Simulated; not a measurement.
# V_O (0) in a 80-atom cell of Al2O3 (R-3c), part 2 of 2

Aim: the structure, spin and electronic states of V_O in Al2O3 (R-3c) with charge 0. The model is a cell of 80 host atoms with 1 O taken out.

Plane-wave PAW DFT, PBEsol; relaxation and single points of a defect supercell.

So far: Set-up; Relaxation, PBEsol.

### 3. Levels and charges at this geometry

Level of this step: plane-wave PAW DFT, PBEsol; single point of a neutral defect supercell on the structure relaxed with PBEsol; PAW set soft_1.

The relaxed structure is kept and the sampling changed to a 2×2×2 shifted mesh. This run also reports how far each state near the gap is spread.

The sampling is now a 2×2×2 shifted mesh.

Input file q0.point/input.yaml:

```yaml
crystal:
  checkpoint: "../q0.relax.run"
  host: checkpoint
basis:
  ecutwfc: 420
  xc_grid: 2
hamiltonian:
  xc: pbesol
  pseudopotentials: { kind: paw, paw: { folder: soft_1 }, xc_functional: pbe }
kpoints:
  mp_grid: { grid: [2, 2, 2], shift: [0.5, 0.5, 0.5] }
scf:
  occupations: { method: fermi_dirac, width: 0.01 }
  max_iter: 60
output:
  forces: true
  eigenvalues: true
  charged_corrections:
    epsilon: [3.29, 3.29, 3.26]
    static_epsilon: [9.66, 9.66, 11.75]
    defect_position: [0.625, 0.277916, 0.472084]
  eigenstates: { localisation: true }
  populations: true
  band_densities: [{ bands: [v1, v1] }, { bands: [c1, c1] }]
  write_density: true
  write_potential: true
  volumetric_format: npy
checkpoint:
  read: "../q0.relax.run"
  write: "../q0.point.run"
  compress: false
  write_wavefunctions: false
  write_every: 100000
```

Started as:

```sh
$ dft run input.yaml --threads 4 --pin off --max-ram 7536MiB --backend cpu --events-out ev --progress --plain --runs-dir out
```

Numbers of over 12 decimals in the logs are rounded to 6 here.

Output:

```text
[...]
Warning: at least one further symmetry operation maps every atom of the structure, as the run holds it, onto an atom to within 2.38e-5 (fractional), and is not used: no operation is sought that the atoms, as the run holds them, miss by more than 2.00e-5, [...]
crystal.checkpoint: the structure is that of <dir>, a `relax` run, at its step 5: its result, under pbesol at a charge of 0 e; 79 atoms read, 0 with a starting moment; crystal.structure_sha256 for this input is
[...]
Crystal: 79 atoms, lattice volume = 654.364 Å³
Basis set: ecut = 420 eV, 12761 PW (Γ), exchange–correlation on 144×144×144 points (8 copies of the dense FFT grid, shifted against one another)
Bands: 268, of which v1, the nominal top of the filled ones, is band 189 counted from 1 (188 counted from 0)
Symmetry: 1 space group operations
[...]
k-points: 4 of 8 (time reversal used)
[...]
iter 1 solved again at ethr=3.30e-7 eV; its pass at ethr=3.10e-3 eV (dr2=1.25e-3 eV) is discarded
[...]
SCF iter   6: F=-43264.959155 eV  HF=-43264.959155 eV  |F-HF|=3.35e-10  |Δ(HF+E_count)|=   3.77e-8  Δρ=1.33e-6  dr2=1.02e-8  ethr=2.65e-11  ⟨swp⟩=12.2  Hψ=6791  notcnv=0
SCF 1 converged in 6 iterations: F = -43264.959155 eV  dr2 = 1.02e-8
[...]
SCF converged after 6 iterations
Free energy (F): -43264.959155 eV
[...]
Internal energy: -43264.959155 eV  (E = F + TS)
E sigma→0 (E₀):  -43264.959155 eV
Fermi energy:    12.662225 eV
[...]
--- Forces (eV/Å), atoms counted from 1 ---
  atom   1  Al     0.00327280    -0.00126532     0.01369397
  atom   2  Al     0.04604171     0.00283039     0.03079634
  [... 13 atoms left out ...]
  atom  16  O     -0.01087985    -0.03605650    -0.01252236
  [... 1 atom left out ...]
  atom  18  O     -0.01344196    -0.00182827    -0.00908613
  [... 22 atoms left out ...]
  atom  41  Al    -0.02537977    -0.03799875    -0.03065526
  [... 3 atoms left out ...]
  atom  45  O      0.01101290     0.00093087    -0.00671242
  [... 1 atom left out ...]
  atom  47  O     -0.00755005    -0.00404187    -0.01313582
  [... 4 atoms left out ...]
  atom  52  Al    -0.01716604     0.02381893     0.04060290
  atom  53  Al    -0.01184399     0.02713551    -0.03943567
  [... 3 atoms left out ...]
  atom  57  O      0.00935944     0.01055053     0.00955822
  [... 21 atoms left out ...]
  atom  79  O      0.03641615    -0.00848616     0.01246137
  max |Σ_I F_I| component: 1.96e-6 eV/Å
--- Band table (eV) ---
[...]
[... further k-points left out ...]
--- Löwdin populations: 79 sites ---
  site symbol       q [e]
     0     Al      1.7360
     1     Al      1.9807
  [... 13 atoms left out ...]
    15      O      6.7799
  [... 1 atom left out ...]
    17      O      6.7800
  [... 22 atoms left out ...]
    40     Al      1.9808
  [... 3 atoms left out ...]
    44      O      6.7827
  [... 1 atom left out ...]
    46      O      6.7810
  [... 4 atoms left out ...]
    51     Al      1.8538
    52     Al      1.8537
  [... 3 atoms left out ...]
    56      O      6.7800
  [... 21 atoms left out ...]
    78      O      6.7799
  spilling = 0.008106 (of n_electrons = 378.000000)
--- Band densities, each state counted as filled ---
  window                                       electrons  max residual (eV)  cut levels
  bands: [v1, v1]                               2.000000             1.2e-9           0
  bands: [c1, c1]                               2.000000             2.3e-4           0
```

Wall time 23 s (4 threads of Intel Xeon 6975P-C (Granite Rapids), shared host); peak memory 3.4 GiB.

In the SCF lines HF is the Harris–Foulkes energy and dr2 the Hartree energy of the density residual, in eV; the loop may stop once dr2 is under the threshold and the program's other checks hold. Hψ counts applications of the Hamiltonian.

Under PBEsol at a 2×2×2 shifted mesh the largest force component on this structure is 0.05 eV/Å.

From eigenstates.tsv, first k-point; energies on the run's zero. The participation number counts the atoms that a state is spread over, of 79; bands count from 0.

| spin | band | energy (eV) | occupation | participation | largest share on | share |
| --- | --- | --- | --- | --- | --- | --- |
| both | 183 | 7.705 | 2.00 | 37.1 | O20 | 0.04 |
| both | 184 | 7.712 | 2.00 | 31.7 | O25 | 0.07 |
| both | 185 | 7.745 | 2.00 | 35.4 | O7 | 0.07 |
| both | 186 | 7.889 | 2.00 | 44.5 | O9 | 0.04 |
| both | 187 | 7.924 | 2.00 | 44.4 | O7 | 0.05 |
| both | 188 | 10.263 | 2.00 | 9.3 | Al2 | 0.20 |
| both | 189 | 14.961 | 0.00 | 65.7 | Al2 | 0.03 |
| both | 190 | 15.468 | 0.00 | 12.9 | Al2 | 0.14 |
| both | 191 | 15.522 | 0.00 | 13.2 | Al41 | 0.16 |
| both | 192 | 15.833 | 0.00 | 18.3 | Al2 | 0.12 |
| both | 193 | 16.572 | 0.00 | 72.0 | Al52 | 0.03 |

Under PBEsol at the first k-point of a 2×2×2 shifted mesh, the highest filled state is spread over 9 of 79 atoms, and the lowest empty one, 4.70 eV above it, is spread over 66 of 79 atoms.

Löwdin populations of the atoms near the centre, and their excess over far atoms of the same element, which can also hold differences between inequivalent host sites (the log counts sites from 0):

| atom | distance from the centre (Å) | electrons | excess |
| --- | --- | --- | --- |
| Al2 | 1.71 | 1.981 | 0.247 |
| Al41 | 1.72 | 1.981 | 0.248 |
| Al52 | 1.95 | 1.854 | 0.120 |
| Al53 | 1.95 | 1.854 | 0.120 |
| O79 | 2.47 | 6.780 | -0.001 |
| O16 | 2.47 | 6.780 | -0.001 |
| O18 | 2.57 | 6.780 | -0.001 |
| O57 | 2.58 | 6.780 | -0.001 |

Smooth density of the highest filled band in the ac plane at fractional y = 0.278, through the centre, with atoms of Al and O within 0.45 Å of it.

Ten steps, logarithmic in the rise over the least value, from '0' (0.00 Å⁻³) to '9' (0.21 Å⁻³), each cell a mean:
```
0001100000100000121000000000
0000100000000000012000000000
0000000000000000000000000000
0000000000000000000000000000
0000000000000000000000000000
0000000000000011000000000000
0000000000000001110000000000
0000000000000122100000000000
0000000000012455543100000000
0000011102114677776410001100
0000002213524688998741322321
0123311232663689999874463332
1134421121353479999987355222
0012221011022157999998513200
0000000000000025789998521100
0000000000000001357788521000
0000000000000012114566521000
0000000000000001310234310100
0000000000000000110001100000
0000000000000001000000000000
0000000000000000000000000000
0000000000000000000000000000
0000000000000000000000000000
0011000000000000121000000000
```
Columns run along a (10.1 Å), rows up along c (10.1 Å). Atoms in or near the plane, at fractional coordinates: Al at (0.32, 0.32), O at (0.37, 0.03), O at (0.13, 0.47), Al at (0.32, 0.82), O at (0.38, 0.53), O at (0.12, 0.97), Al at (0.81, 0.33), O at (0.88, 0.03), Al at (0.82, 0.82), O at (0.87, 0.53), O at (0.63, 0.97).

Smooth density of the lowest empty band in the ac plane at fractional y = 0.278, through the centre, with atoms of Al and O within 0.45 Å of it.

Ten steps, logarithmic in the rise over the least value, from '0' (0.000 Å⁻³) to '9' (0.069 Å⁻³), each cell a mean:
```
1047630101210110466301013201
1114530121000111045301110000
1100110122110011101101111111
0011111222111001111112211221
0001122332111101111222221121
0000122232222101211222322121
1000122223333321111222222211
1111232223345555432222222221
1122333212467766665431123332
1012344213268887788751113443
2132245336648998778873453454
3267524436866999757987476445
4257743443664799846899656534
3335641343231578855899853312
2221211233210256766899864211
0111111222111013556799865421
0001222332111101134678864431
0000122232222211103567765332
0000122222222221101345554321
1100122222212223211233333211
1111122211111122322222222211
1001122000112110122210000111
0011011012211100111110132011
0145401003421102553010034201
```
Columns run along a (10.1 Å), rows up along c (10.1 Å). Atoms in or near the plane, at fractional coordinates: Al at (0.32, 0.32), O at (0.37, 0.03), O at (0.13, 0.47), Al at (0.32, 0.82), O at (0.38, 0.53), O at (0.12, 0.97), Al at (0.81, 0.33), O at (0.88, 0.03), Al at (0.82, 0.82), O at (0.87, 0.53), O at (0.63, 0.97).

Electrostatic potential energy in the ac plane at fractional y = 0.278, through the centre, with atoms of Al and O within 0.45 Å of it. With pseudopotentials it is smooth inside the atoms' cores, unlike the true potential.

Ten even steps from '_' (-24 eV) to '@' (14 eV), each cell a mean:
```
%%##..____--%%%%##++..::##%%%%##..____--%%%%%%++..::##%%
%%%%##::__..**++++++**##%%%%%%%%##::__..**++++****##%%%%
@@@@@@%%****##++++**++##%%@@@@@@@@%%****##++++++++##%%@@
@@@@@@@@@@@@%%**++%%##++##@@@@@@@@@@@@@@%%**++%%##++##@@
%%%%@@@@@@@@@@%%++++**++**%%%%%%@@@@@@@@@@%%++****++++%%
%%####@@@@@@@@@@%%**++++**%%%%####@@@@@@@@@@%%**++++**%%
%%##**##%%@@@@@@@@@@%%##%%%%%%##**##%%@@@@@@@@@@%%####%%
%%%%**++**%%@@@@@@@@@@@@@@@@%%%%**++**##@@@@@@@@@@@@@@@@
@@%%##++++**%%@@@@@@@@@@@@@@@@%%##++++**%%@@@@@@@@@@@@@@
@@@@%%##++++##%%%%%%@@@@@@@@@@@@%%##++**##%%%%%%@@@@@@@@
@@##++**####%%%%**--++%%%%%%@@@@@@@@%%##%%%%++::++%%%%%%
%%++____--##%%%%**..__==##%%%%@@@@@@@@%%%%%%**____==%%%%
%%##..____--%%####++::::####%%%%@@@@@@@@%%####++::--##%%
%%%%##::__..**++++++**##%%%%%%%%@@@@@@@@##++++++####%%%%
@@@@@@%%##**##++++**++**%%@@@@@@@@@@@@@@##++****++##@@@@
@@@@@@@@@@@@%%**++%%##++##@@@@@@@@@@@@@@%%++**@@**++%%@@
@@%%@@@@@@@@@@%%**++**++++%%%%%%@@@@@@@@@@##++****==**%%
%%##%%@@@@@@@@@@%%**++++**%%%%####@@@@@@@@@@%%**++++##%%
%%##**##%%@@@@@@@@@@%%##%%%%%%##**##%%@@@@@@@@@@%%%%%%%%
@@%%**++**##@@@@@@@@@@@@@@@@@@%%**++**##@@@@@@@@@@@@@@@@
@@%%##++==**%%@@@@@@@@@@@@@@@@%%##++++**%%@@@@@@@@@@@@@@
@@@@%%##++++##%%%%%%@@@@@@@@@@@@%%##++**##%%%%%%@@@@@@@@
@@##++**####%%%%++::++%%%%%%@@##++**####%%%%++::++%%%%%%
%%++____--%%%%%%**____==%%%%%%++____--##%%%%**____==%%%%
```
Columns run along a (10.1 Å; values clipped at the 3rd and 97th percentile), rows up along c (10.1 Å). Atoms in or near the plane, at fractional coordinates: Al at (0.32, 0.32), O at (0.37, 0.03), O at (0.13, 0.47), Al at (0.32, 0.82), O at (0.38, 0.53), O at (0.12, 0.97), Al at (0.81, 0.33), O at (0.88, 0.03), Al at (0.82, 0.82), O at (0.87, 0.53), O at (0.63, 0.97).

### 4. What came out

```json
{"charge": "0", "total moment": "none, the run has no spin polarisation", "energy gained in the first finished relaxation of this state as set up": "2.16 eV, from the randomly displaced start", "largest displacement from the ideal sites": "0.12 Å", "atoms nearest to the centre": "Al 1.71, Al 1.72, Al 1.95, Al 1.95, O 2.47, O 2.47 Å", "highest filled state at the first k-point": "spread over 9 of 79 atoms", "lowest empty state at the first k-point": "4.70 eV above it, spread over 66 of 79 atoms"}
```

At charge 0 the cell relaxes by 2.16 eV from its start (a figure that depends in part on that start) in its first finished relaxation; after the last one (PBEsol) atoms stand up to 0.12 Å from the ideal sites; at the first k-point the highest filled state is spread over 9 of 79 atoms and the lowest empty one lies 4.70 eV above it. place-levels (PBEsol) holds charge 0 at 0 μB, and puts (+1/0) at 2.68 eV and (0/−1) at 6.86 eV (with band filling) above the valence top, with a gap of 6.60 eV. The energy fell by 2.161 eV from the randomly displaced start; against the sites as typed, Al41 ends farthest off, by 0.12 Å, once the mean shift is taken out. What this leaves open: PBEsol makes the gap too small and tends to spread out bound carriers.

[Logs are printed without paths, hosts, clocks, repeated set-up lines and the standing remarks that a program may print on its own settings, such as how far it seeks lower states.]

[Hosts, paths, dates, database ids (printed as entryN), source tags and the programs' standing remarks are cut or masked in the printed files.]

[A defect's name tells the site on which it was built; relaxed atoms can leave that site.]

[For some hosts the program warned that the k-mesh of the response run may be too coarse for force constants and the static dielectric constant; such warnings are not shown here.]
